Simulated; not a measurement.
## The self-interstitial O_i (6-fold void) in Na2WO4 (Fd-3m) at charge 0

How does the lattice of Na2WO4 (Fd-3m) respond to O_i (6-fold void) at charge 0, and which states lie at the filling edge? The model is a cell of 56 host atoms with 1 O put in.

Method: plane-wave PAW DFT, PBEsol; relaxation and single points of a defect supercell.

### Step 1. The starting structure

The cell holds 57 atoms: 16 Na, 8 W and 33 O. Its edges and angles: a = 9.109 Å, b = 9.109 Å, c = 9.109 Å, α = 90.0°, β = 90.0°, γ = 90.0°. It derives from Na2WO4 (space group Fd-3m). Nearest the centre at fractional (0.625, 0.398, 0.352): O57 at 0.00 Å, O31 at 1.99 Å, O52 at 1.99 Å, W19 at 1.99 Å, W24 at 1.99 Å, O39 at 2.20 Å, O53 at 2.20 Å, O47 at 2.39 Å.

The host's dielectric constants go in as inputs: 2.87 for the electrons alone, 6.09 with the ions, from a response run on this crystal (DFPT, PBEsol) at that run's own cell.

The cell's shortest repeat is 9.1 Å.

The run is spin-polarised, with the moment locked to 2 μB.

### Step 2. Relaxation, PBEsol

Random displacements of about 0.05 Å break the site symmetry at the start, so that the relaxation can reach a distorted minimum if there is one. Forces are taken at one point at (¼, ¼, ¼). The moment is locked at 2 μB to get this spin state; other moments, where tried, are runs of their own.

Input file q0_M2.relax/input.yaml:

```yaml
crystal:
  lattice:
    - [9.1091061, 0.0, 0.0]
    - [0.0, 9.1091061, 0.0]
    - [0.0, 0.0, 9.1091061]
  atoms:
    - { symbol: Na, position: [0.125, 0.375, 0.375] }
    - { symbol: Na, position: [0.125, 0.875, 0.875] }
    - { symbol: Na, position: [0.625, 0.375, 0.875] }
    - { symbol: Na, position: [0.625, 0.875, 0.375] }
    - { symbol: Na, position: [0.375, 0.125, 0.375] }
    - { symbol: Na, position: [0.375, 0.625, 0.875] }
    - { symbol: Na, position: [0.875, 0.125, 0.875] }
    - { symbol: Na, position: [0.875, 0.625, 0.375] }
    - { symbol: Na, position: [0.375, 0.375, 0.125] }
    - { symbol: Na, position: [0.375, 0.875, 0.625] }
    - { symbol: Na, position: [0.875, 0.375, 0.625] }
    - { symbol: Na, position: [0.875, 0.875, 0.125] }
    - { symbol: Na, position: [0.125, 0.125, 0.125] }
    - { symbol: Na, position: [0.125, 0.625, 0.625] }
    - { symbol: Na, position: [0.625, 0.125, 0.625] }
    - { symbol: Na, position: [0.625, 0.625, 0.125] }
    - { symbol: W, position: [0.25, 0.25, 0.75] }
    - { symbol: W, position: [0.25, 0.75, 0.25] }
    - { symbol: W, position: [0.75, 0.25, 0.25] }
    - { symbol: W, position: [0.75, 0.75, 0.75] }
    - { symbol: W, position: [0.0, 0.0, 0.5] }
    - { symbol: W, position: [0.0, 0.5, 0.0] }
    - { symbol: W, position: [0.5, 0.0, 0.0] }
    - { symbol: W, position: [0.5, 0.5, 0.5] }
    - { symbol: O, position: [0.36328797, 0.13671203, 0.63671203] }
    - { symbol: O, position: [0.36328797, 0.63671203, 0.13671203] }
    - { symbol: O, position: [0.86328797, 0.13671203, 0.13671203] }
    - { symbol: O, position: [0.86328797, 0.63671203, 0.63671203] }
    - { symbol: O, position: [0.13671203, 0.36328797, 0.63671203] }
    - { symbol: O, position: [0.13671203, 0.86328797, 0.13671203] }
    - { symbol: O, position: [0.63671203, 0.36328797, 0.13671203] }
    - { symbol: O, position: [0.63671203, 0.86328797, 0.63671203] }
    - { symbol: O, position: [0.13671203, 0.13671203, 0.86328797] }
    - { symbol: O, position: [0.13671203, 0.63671203, 0.36328797] }
    - { symbol: O, position: [0.63671203, 0.13671203, 0.36328797] }
    - { symbol: O, position: [0.63671203, 0.63671203, 0.86328797] }
    - { symbol: O, position: [0.36328797, 0.36328797, 0.86328797] }
    - { symbol: O, position: [0.36328797, 0.86328797, 0.36328797] }
    - { symbol: O, position: [0.86328797, 0.36328797, 0.36328797] }
    - { symbol: O, position: [0.86328797, 0.86328797, 0.86328797] }
    - { symbol: O, position: [0.38671203, 0.11328797, 0.11328797] }
    - { symbol: O, position: [0.38671203, 0.61328797, 0.61328797] }
    - { symbol: O, position: [0.88671203, 0.11328797, 0.61328797] }
    - { symbol: O, position: [0.88671203, 0.61328797, 0.11328797] }
    - { symbol: O, position: [0.11328797, 0.38671203, 0.11328797] }
    - { symbol: O, position: [0.11328797, 0.88671203, 0.61328797] }
    - { symbol: O, position: [0.61328797, 0.38671203, 0.61328797] }
    - { symbol: O, position: [0.61328797, 0.88671203, 0.11328797] }
    - { symbol: O, position: [0.11328797, 0.11328797, 0.38671203] }
    - { symbol: O, position: [0.11328797, 0.61328797, 0.88671203] }
    - { symbol: O, position: [0.61328797, 0.11328797, 0.88671203] }
    - { symbol: O, position: [0.61328797, 0.61328797, 0.38671203] }
    - { symbol: O, position: [0.38671203, 0.38671203, 0.38671203] }
    - { symbol: O, position: [0.38671203, 0.88671203, 0.88671203] }
    - { symbol: O, position: [0.88671203, 0.38671203, 0.88671203] }
    - { symbol: O, position: [0.88671203, 0.88671203, 0.38671203] }
  supercell: [1, 1, 1]
  defects:
    - { interstitial: { symbol: O, position: [0.625, 0.398085, 0.351915] } }
basis:
  ecutwfc: 420
  xc_grid: 2
hamiltonian:
  xc: pbesol
kpoints:
  mp_grid: { grid: [1, 1, 1], shift: [0.25, 0.25, 0.25] }
magnetization:
  spin_polarized: true
  initial_magnetization: 2
  spin_locking: { lock_magnetization: hard }
scf:
  occupations: { method: fixed }
  max_iter: 100
output:
  forces: true
  charged_corrections: { epsilon: 2.87, static_epsilon: 6.09 }
relax:
  f_tol: 0.02
  max_steps: 80
  random_displacement: { amplitude: 0.05, seed: 8675 }
checkpoint:
  write: "../q0_M2.relax.run"
  compress: false
  write_wavefunctions: true
  write_every: 100000
```

Run with:

```bash
dft run input.yaml --threads 4 --pin off --max-ram 7536MiB --backend cpu --events-out ev --progress --plain --runs-dir out
```

Numbers of over 12 decimals in the logs are rounded to 6 here.

The program printed:

```text
[... repeated set-up lines and file paths are left out, and long positions are rounded to six places ...]
Engine: dft, aarch64-unknown-linux-gnu
Pseudopotentials: kind: paw
Pseudopotential: Na, paw, valence charge 9, recommended cutoff 420 eV (normal), Na.paw
Pseudopotential: W, paw, valence charge 14, recommended cutoff 420 eV (normal), W.paw
Pseudopotential: O, paw, valence charge 6, recommended cutoff 420 eV (normal), O.paw
Functional definition: PBEsol
  exchange = pbesol_x
  correlation = pbesol_c
Crystal: 57 atoms, lattice volume = 755.835 Å³
Basis set: ecut = 420 eV, 14771 PW (Γ), exchange–correlation on 128×128×128 points (8 copies of the dense FFT grid, shifted against one another)
Bands: 285, of which v1, the nominal top of the filled ones, is band 227 counted from 1 (226 counted from 0)
Symmetry: 1 space group operations
k-points: 1
Non-local potential: Na, projectors of the file, l = 0: 3, l = 1: 2, l = 2: 1
Non-local potential: W, projectors of the file, l = 0: 3, l = 1: 2, l = 2: 2, l = 3: 1
Non-local potential: O, projectors of the file, l = 0: 2, l = 1: 2, l = 2: 1
PAW form: soft (Blöchl's): semilocal exchange-correlation on the pseudo side does not see the compensation charge
PAW frozen core: Na, regenerated for the run's functional, and the local potential with it (the file was generated under x = pbe(κ = 0.804, μ = 0.219515), c = pbe(β = 0.066725))
PAW frozen core: W, regenerated for the run's functional, and the local potential with it (the file was generated under x = pbe(κ = 0.804, μ = 0.219515), c = pbe(β = 0.066725))
PAW frozen core: O, regenerated for the run's functional, and the local potential with it (the file was generated under x = pbe(κ = 0.804, μ = 0.219515), c = pbe(β = 0.066725))
PAW one-centre angular grid: Na, 110 points (default); XC on 64 Gauss nodes
PAW one-centre angular grid: W, 590 points (default); XC on 64 Gauss nodes
PAW one-centre angular grid: O, 110 points (default); XC on 64 Gauss nodes
Initial density: superposition of atomic densities (chi_scale 0.1, normalization cell, long waves kept (reshape's long-wave potential 0.32 eV rms))
Starting moments: Σ|m| = 2 μB on 57 of 57 sites
Initial wavefunctions: pseudopotential atomic-orbital guess
Functional: x = pbesol(κ = 0.804, μ = 0.123457), c = pbesol(β = 0.046)
SCF iter   1: F=—  HF=-124261.107226 eV  |F-HF|=—  |Δ(HF+E_count)|=         —  Δρ=6.55e-2 (↑5.62e-2 ↓6.55e-2)  dr2=1.91e2  dr2_m=2.11e0  M=2.000 μB ∫|m|=2.106 μB  β_m=0.30  ethr=3.10e-3  ⟨swp⟩=5.0  Hψ=1478  notcnv=0  defer=106
preconditioner: auto → Resta (q_TF=auto, 2.506 Å⁻¹)  ε∞=3.8  [insulator: Δε(μ)=0.691 eV  Ē_g=13.144 eV  n_scr=202 (ndim 8)  ℏωp=21.9 eV  f_vac=0.000  ε∞_Penn≈3.8]
spin=Collinear: Resta preconditioning applied to the charge; magnetization (m = ρ↑ − ρ↓) channel mixes plain (no charge-response kernel on spin).
SCF iter   2: F=—  HF=-124223.170977 eV  |F-HF|=—  |Δ(HF+E_count)|=    3.79e1  Δρ=3.52e-2 (↑3.27e-2 ↓3.52e-2)  dr2=5.26e1  dr2_m=1.01e0  M=2.000 μB ∫|m|=2.134 μB  β_m=0.43  ethr=3.10e-3  ⟨swp⟩=3.0  Hψ=982  notcnv=0  defer=110
SCF iter   3: F=—  HF=-124208.361578 eV  |F-HF|=—  |Δ(HF+E_count)|=    1.48e1  Δρ=1.52e-2 (↑1.25e-2 ↓1.52e-2)  dr2=7.04e0  dr2_m=2.48e-1  M=2.000 μB ∫|m|=2.148 μB  β_m=0.54  ethr=3.10e-3  ⟨swp⟩=3.0  Hψ=995  notcnv=0  defer=104
SCF iter   4: F=—  HF=-124206.194041 eV  |F-HF|=—  |Δ(HF+E_count)|=    2.17e0  Δρ=8.94e-3 (↑6.53e-3 ↓8.94e-3)  dr2=2.03e0  dr2_m=4.49e-2  M=2.000 μB ∫|m|=2.138 μB  β_m=0.56  ethr=1.55e-3  ⟨swp⟩=2.5  Hψ=781  notcnv=0  defer=106
SCF iter   5: F=—  HF=-124205.797044 eV  |F-HF|=—  |Δ(HF+E_count)|=   3.97e-1  Δρ=5.35e-3 (↑3.63e-3 ↓5.35e-3)  dr2=6.55e-1  dr2_m=1.37e-2  M=2.000 μB ∫|m|=2.150 μB  β_m=0.54  ethr=4.46e-4  ⟨swp⟩=2.5  Hψ=884  notcnv=0  defer=109
SCF iter   6: F=—  HF=-124205.699484 eV  |F-HF|=—  |Δ(HF+E_count)|=   9.76e-2  Δρ=1.86e-3 (↑1.56e-3 ↓1.86e-3)  dr2=7.68e-2  dr2_m=1.33e-3  M=2.000 μB ∫|m|=2.151 μB  β_m=0.52  ethr=1.44e-4  ⟨swp⟩=2.5  Hψ=741  notcnv=0  defer=111
SCF iter   7: F=—  HF=-124205.699584 eV  |F-HF|=—  |Δ(HF+E_count)|=   9.99e-5  Δρ=8.34e-4 (↑7.21e-4 ↓8.34e-4)  dr2=1.23e-2  dr2_m=5.26e-4  M=2.000 μB ∫|m|=2.151 μB  β_m=0.63  ethr=1.69e-5  ⟨swp⟩=2.5  Hψ=739  notcnv=0  defer=112
SCF iter   8: F=—  HF=-124205.706375 eV  |F-HF|=—  |Δ(HF+E_count)|=   6.79e-3  Δρ=4.75e-4 (↑4.00e-4 ↓4.75e-4)  dr2=5.35e-3  dr2_m=8.24e-5  M=2.000 μB ∫|m|=2.152 μB  β_m=0.53  ethr=2.71e-6  ⟨swp⟩=2.0  Hψ=791  notcnv=0  defer=112
SCF iter   9: F=—  HF=-124205.708073 eV  |F-HF|=—  |Δ(HF+E_count)|=   1.70e-3  Δρ=1.10e-4 (↑9.28e-5 ↓1.10e-4)  dr2=2.11e-4  dr2_m=6.05e-6  M=2.000 μB ∫|m|=2.152 μB  β_m=0.69  ethr=1.18e-6  ⟨swp⟩=2.0  Hψ=787  notcnv=0  defer=111
SCF iter  10: F=—  HF=-124205.708241 eV  |F-HF|=—  |Δ(HF+E_count)|=   1.68e-4  Δρ=6.97e-5 (↑5.96e-5 ↓6.97e-5)  dr2=1.10e-4  dr2_m=1.39e-6  M=2.000 μB ∫|m|=2.152 μB  β_m=0.63  ethr=4.64e-8  ⟨swp⟩=2.0  Hψ=733  notcnv=0  defer=112
SCF iter  11: F=—  HF=-124205.708247 eV  |F-HF|=—  |Δ(HF+E_count)|=   6.12e-6  Δρ=3.33e-5 (↑2.75e-5 ↓3.33e-5)  dr2=2.38e-5  dr2_m=3.98e-7  M=2.000 μB ∫|m|=2.152 μB  β_m=0.62  ethr=2.43e-8  ⟨swp⟩=2.0  Hψ=731  notcnv=0  defer=112
SCF iter  12: F=-124205.708251 eV  HF=-124205.708254 eV  |F-HF|=2.38e-6  |Δ(HF+E_count)|=   6.39e-6  Δρ=1.50e-5 (↑1.31e-5 ↓1.50e-5)  dr2=5.41e-6  dr2_m=4.64e-8  M=2.000 μB ∫|m|=2.152 μB  ethr=2.20e-9  ⟨swp⟩=4.0  Hψ=1392  notcnv=0
SCF 1 converged in 12 iterations: F = -124205.708251 eV  dr2 = 5.41e-6
  greatest PAW one-centre occupation: 1.000 electrons in one spin orbital (limit 2), on the W atom at site 21 (counted from 0), in its partial waves of l = 0
relax step   1: F+E_penalty+E_count = -124205.70825141 eV  Δ(F+E_penalty+E_count) = +0.000e0 eV  max|allowed force component| = 5.106e0 eV/Å  Δτ_max = 0.0000 Å  (12 SCF iters, dr2 threshold 1.00e-5 eV, accepted)
[... the SCF cycles and remarks between the steps are left out from here to the last step ...]
relax step   2: F+E_penalty+E_count = -124208.14704147 eV  Δ(F+E_penalty+E_count) = -2.439e0 eV  max|allowed force component| = 9.817e-1 eV/Å  Δτ_max = 0.1940 Å  (8 SCF iters, dr2 threshold 1.00e-4 eV, accepted)
relax step   3: F+E_penalty+E_count = -124208.41851800 eV  Δ(F+E_penalty+E_count) = -2.715e-1 eV  max|allowed force component| = 2.354e-1 eV/Å  Δτ_max = 0.1174 Å  (8 SCF iters, dr2 threshold 6.02e-5 eV, accepted)
relax step   4: F+E_penalty+E_count = -124208.43541072 eV  Δ(F+E_penalty+E_count) = -1.689e-2 eV  max|allowed force component| = 3.019e-1 eV/Å  Δτ_max = 0.0619 Å  (9 SCF iters, dr2 threshold 3.46e-6 eV, accepted)
[...]
relax step  16: F+E_penalty+E_count = -124208.76402038 eV  Δ(F+E_penalty+E_count) = -8.225e-2 eV  max|allowed force component| = 3.298e-1 eV/Å  Δτ_max = 0.1935 Å  (8 SCF iters, dr2 threshold 1.00e-4 eV, accepted)
relax step  17: F+E_penalty+E_count = -124208.45258819 eV  Δ(F+E_penalty+E_count) = +3.114e-1 eV  max|allowed force component| = 1.522e0 eV/Å  Δτ_max = 0.2000 Å  (9 SCF iters, dr2 threshold 2.74e-5 eV, rejected (line search))
relax step  18: F+E_penalty+E_count = -124208.77096676 eV  Δ(F+E_penalty+E_count) = -6.946e-3 eV  max|allowed force component| = 3.031e-1 eV/Å  Δτ_max = 0.0929 Å  (13 SCF iters, accepted)
relax step  19: F+E_penalty+E_count = -124208.78274338 eV  Δ(F+E_penalty+E_count) = -1.178e-2 eV  max|allowed force component| = 2.255e-1 eV/Å  Δτ_max = 0.1000 Å  (8 SCF iters, dr2 threshold 2.32e-5 eV, accepted)
relax step  20: F+E_penalty+E_count = -124208.78613552 eV  Δ(F+E_penalty+E_count) = -3.392e-3 eV  max|allowed force component| = 1.103e-1 eV/Å  Δτ_max = 0.0418 Å  (7 SCF iters, dr2 threshold 2.81e-5 eV, accepted)
relax step  21: F+E_penalty+E_count = -124208.78950832 eV  Δ(F+E_penalty+E_count) = -3.373e-3 eV  max|allowed force component| = 4.534e-2 eV/Å  Δτ_max = 0.0150 Å  (7 SCF iters, dr2 threshold 2.91e-6 eV, accepted)
relax step  22: F+E_penalty+E_count = -124208.78969154 eV  Δ(F+E_penalty+E_count) = -1.832e-4 eV  max|allowed force component| = 2.084e-2 eV/Å  Δτ_max = 0.0030 Å  (8 SCF iters, accepted)
SCF iter   1: F=—  HF=-124208.787955 eV  |F-HF|=—  |Δ(HF+E_count)|=         —  Δρ=8.52e-5 (↑5.66e-5 ↓8.52e-5)  dr2=9.11e-5  dr2_m=8.47e-6  M=2.000 μB ∫|m|=2.248 μB  β_m=0.30  ethr=1.02e-7  ⟨swp⟩=4.0  Hψ=1034  notcnv=0  defer=112
SCF iter   2: F=—  HF=-124208.789754 eV  |F-HF|=—  |Δ(HF+E_count)|=   1.80e-3  Δρ=4.98e-5 (↑4.04e-5 ↓4.98e-5)  dr2=2.67e-5  dr2_m=3.15e-6  M=2.000 μB ∫|m|=2.248 μB  β_m=0.40  ethr=2.01e-8  ⟨swp⟩=2.0  Hψ=611  notcnv=0  defer=107
SCF iter   3: F=—  HF=-124208.789750 eV  |F-HF|=—  |Δ(HF+E_count)|=   4.25e-6  Δρ=3.11e-5 (↑2.31e-5 ↓3.11e-5)  dr2=1.15e-5  dr2_m=1.27e-6  M=2.000 μB ∫|m|=2.248 μB  β_m=0.54  ethr=5.88e-9  ⟨swp⟩=2.0  Hψ=692  notcnv=0  defer=107
SCF iter   4: F=—  HF=-124208.789747 eV  |F-HF|=—  |Δ(HF+E_count)|=   2.27e-6  Δρ=7.24e-6 (↑4.86e-6 ↓7.24e-6)  dr2=9.15e-7  dr2_m=7.28e-8  M=2.000 μB ∫|m|=2.248 μB  β_m=0.53  ethr=2.53e-9  ⟨swp⟩=2.0  Hψ=821  notcnv=0  defer=107
SCF iter   5: F=—  HF=-124208.789747 eV  |F-HF|=—  |Δ(HF+E_count)|=   7.77e-8  Δρ=2.93e-6 (↑2.93e-6 ↓2.47e-6)  dr2=1.58e-7  dr2_m=7.52e-9  M=2.000 μB ∫|m|=2.248 μB  β_m=0.56  ethr=2.01e-10  ⟨swp⟩=2.0  Hψ=717  notcnv=0  defer=107
iter 6 did not close the SCF: its close was put off for a magnetic moment that had not settled (scf_convergence_deferred on its scf_iter line)
SCF iter   6: F=-124208.789747 eV  HF=-124208.789747 eV  |F-HF|=2.06e-8  |Δ(HF+E_count)|=   1.08e-8  Δρ=2.05e-6 (↑8.98e-7 ↓2.05e-6)  dr2=5.06e-8  dr2_m=6.80e-9  M=2.000 μB ∫|m|=2.248 μB  β_m=0.60  ethr=2.20e-11  ⟨swp⟩=3.0  Hψ=1390  notcnv=0
SCF iter   7: F=-124208.789747 eV  HF=-124208.789747 eV  |F-HF|=1.26e-8  |Δ(HF+E_count)|=   6.01e-9  Δρ=8.46e-7 (↑8.45e-7 ↓8.46e-7)  dr2=1.98e-8  dr2_m=3.04e-10  M=2.000 μB ∫|m|=2.248 μB  ethr=1.11e-11  ⟨swp⟩=1.0  Hψ=1303  notcnv=0
SCF 23 converged in 7 iterations: F = -124208.789747 eV  dr2 = 1.98e-8
relax step  23: F+E_penalty+E_count = -124208.78974726 eV  Δ(F+E_penalty+E_count) = -5.572e-5 eV  max|allowed force component| = 6.965e-3 eV/Å  Δτ_max = 0.0010 Å  (7 SCF iters, accepted)
NSCF: frozen V_eff on 1 k-points
the band table was solved once a step of the walk had ended and its energy, with any forces and stress, was formed, with the checks that follow a solve (2293 applications of the Hamiltonian). They found nothing against the state; [...]
SCF converged after 7 iterations
Stability checked in part: among states of this total moment the steps that led to this state did not find it unstable. No probe was made; neither looks for a lower state of another moment (fixed_total_moment; see scf.lower_state_search)
Magnetization: 2.0000 μB (228.0000 up, 226.0000 down)
Absolute magnetization: 2.2497 μB (∫|ρ↑−ρ↓|, with the PAW one-centre terms)
Spin contamination: 0.0114 ħ² per cell (⟨S²⟩ above its minimum at these occupations)
Per-site moments (μB) at R_I (Å): [(0.000562922, 0.932797), (-6.102872237135951e-7, 0.978462), (0.00078242, 0.940312), [... 54 left out ...]
Free energy (F): -124208.789747 eV
Harris-Foulkes:  -124208.789747 eV  (|F-HF|=1.26e-8)
Internal energy: -124208.789747 eV  (E = F + TS)
E sigma→0 (E₀):  -124208.789747 eV
Fermi energy:    5.040658 (↑ 5.040658, ↓ 4.826405) eV
--- Per-component energies (eV) ---
  E_band       = -5776.409443
  E_kinetic    = 11266.194874
  E_local      = -40335.231658  (includes V_loc(G=0)·N_el)
  E_nonlocal   = 3470.320760
  E_hartree    = 14194.346104
  E_xc         = -5122.701430
  E_vxc        = -5762.657210  (∫ρ·V_xc dr)
  E_paw        = -76561.903118  (= ΣΔE_a)
  E_vpaw       = -2803.810205  (= ΣTr[D̂ρ^β])
  E_aug_tail   = 0.081075  (compensation charges beyond the density's cutoff)
  E_ewald      = -31123.710291
  E_core_change = 3.813939  (= ΣΔE_core)
  E_smearing   = -0.000000  (= −TS)
  E_closure    = 0.000000  (closes the sum)
  Σ components = -124208.789747   (vs F -124208.789747, Δ=0.00e0)
--- Forces (eV/Å), atoms counted from 1 ---
  atom   1  Na    -0.00019431     0.00051635    -0.00036500
  atom   2  Na     0.00013046    -0.00021249    -0.00066959
  [... 13 atoms left out ...]
  atom  16  Na    -0.00035887     0.00101904     0.00040375
  [... 2 atoms left out ...]
  atom  19  W      0.00371297     0.00072491     0.00696535
  [... 4 atoms left out ...]
  atom  24  W      0.00118788     0.00329712    -0.00033871
  [... 6 atoms left out ...]
  atom  31  O     -0.00195292    -0.00010726    -0.00196998
  [... 3 atoms left out ...]
  atom  35  O      0.00164165     0.00118308    -0.00152078
  [... 3 atoms left out ...]
  atom  39  O     -0.00194101    -0.00313868    -0.00140712
  [... 7 atoms left out ...]
  atom  47  O      0.00055410    -0.00083021     0.00134617
  [... 4 atoms left out ...]
  atom  52  O     -0.00211028    -0.00103407    -0.00096091
  atom  53  O     -0.00053207    -0.00096207    -0.00158145
  [... 3 atoms left out ...]
  atom  57  O      0.00258683    -0.00240426    -0.00254904
  max |Σ_I F_I| component: 1.93e-4 eV/Å
--- Band table (eV) ---
  k-point 0 ↑: bands = ["-68.6272", "-68.5371", "-68.3620", "-68.3579", [... 277 left out ...] "14.7060", "14.8177", "14.9305", "14.9932"]
  k-point 0 ↓: bands = ["-68.6376", "-68.5571", "-68.3620", "-68.3580", [... 277 left out ...] "14.7186", "14.8418", "14.9465", "15.0088"]
--- Relaxed structure (23 steps of the walk, 22 accepted, 0 SCFs on fresh bases) ---
  F+E_penalty+E_count = -124208.78974726 eV   max|allowed force component| = 6.965e-3 eV/Å
  atoms:
    - { symbol: Na, position: [0.130923, 0.374900, 0.376713] }
    - { symbol: Na, position: [0.125550, 0.873640, 0.873955] }
    [... 13 atoms left out ...]
    - { symbol: Na, position: [0.624887, 0.626610, 0.123674] }
    [... 2 atoms left out ...]
    - { symbol: W, position: [0.746823, 0.255743, 0.253926] }
    [... 4 atoms left out ...]
    - { symbol: W, position: [0.499150, 0.492716, 0.498899] }
    [... 6 atoms left out ...]
    - { symbol: O, position: [0.633308, 0.349838, 0.117652] }
    [... 3 atoms left out ...]
    - { symbol: O, position: [0.634288, 0.142518, 0.365983] }
    [... 3 atoms left out ...]
    - { symbol: O, position: [0.884553, 0.346033, 0.366914] }
    [... 7 atoms left out ...]
    - { symbol: O, position: [0.612117, 0.383656, 0.616693] }
    [... 4 atoms left out ...]
    - { symbol: O, position: [0.579366, 0.659962, 0.412692] }
    - { symbol: O, position: [0.381904, 0.382045, 0.387428] }
    [... 3 atoms left out ...]
    - { symbol: O, position: [0.666874, 0.466775, 0.334265] }
```

Elapsed: 7.7 min, on 4 threads of Arm Neoverse V1, shared host; peak memory 2.5 GiB.

The steps of the relaxation (22 of 23):

| step | energy less that of the first step (eV) | largest force component (eV/Å) |
| --- | --- | --- |
| 1 | 0.0000 | 5.1065 |
| 2 | -2.4388 | 0.9817 |
| 3 | -2.7103 | 0.2354 |
| 4 | -2.7272 | 0.3019 |
| 5 | -2.7507 | 0.1168 |
| 6 | -2.7542 | 0.0823 |
| 7 | -2.7558 | 0.3151 |
| 8 | -2.7623 | 0.1213 |
| 9 | -2.7723 | 0.1447 |
| 10 | -2.7884 | 0.1769 |
| 11 | -2.8107 | 0.1822 |
| 13 | -2.8862 | 0.2490 |
| 14 | -2.9089 | 0.6094 |
| 15 | -2.9735 | 0.6569 |
| 16 | -3.0558 | 0.3298 |
| 17 | -2.7443 | 1.5217 |
| 18 | -3.0627 | 0.3031 |
| 19 | -3.0745 | 0.2255 |
| 20 | -3.0779 | 0.1103 |
| 21 | -3.0813 | 0.0453 |
| 22 | -3.0814 | 0.0208 |
| 23 | -3.0815 | 0.0070 |

Relaxation step 17 was tried and not accepted.

The atoms that moved most (Å, from the sites as typed, ahead of the random displacement, the mean shift of all atoms taken out):

| atom | dx | dy | dz | length |
| --- | --- | --- | --- | --- |
| O57 | 0.385 | 0.623 | -0.162 | 0.750 |
| O52 | -0.305 | 0.422 | 0.236 | 0.572 |
| O39 | 0.197 | -0.160 | 0.032 | 0.256 |
| O31 | -0.028 | -0.125 | -0.175 | 0.217 |
| Na4 | 0.037 | 0.172 | -0.036 | 0.180 |
| O42 | -0.046 | -0.159 | 0.040 | 0.171 |
| Na10 | 0.016 | -0.074 | -0.021 | 0.079 |
| O27 | -0.063 | 0.004 | 0.047 | 0.079 |

The largest force component ends at 0.0070 eV/Å, within the tolerance of 0.02 eV/Å. The energy fell by 3.08 eV, counted from the randomly displaced start.

Neighbours of O57 at the end:

| atom | distance (Å) |
| --- | --- |
| O52 | 2.060 |
| W24 | 2.154 |
| W19 | 2.182 |
| O31 | 2.263 |
| O39 | 2.287 |
| Na8 | 2.423 |
| Na16 | 2.438 |
| O47 | 2.728 |
| O53 | 2.751 |

(Continued in part 2 of 3.)

[Logs are printed without paths, hosts, clocks, repeated set-up lines and the standing remarks that a program may print on its own settings, such as how far it seeks lower states.]

[Hosts, paths, dates, database ids (printed as entryN), source tags and the programs' standing remarks are cut or masked in the printed files.]

[A defect's name tells the site on which it was built; relaxed atoms can leave that site.]

[For some hosts the program warned that the k-mesh of the response run may be too coarse for force constants and the static dielectric constant; such warnings are not shown here.]
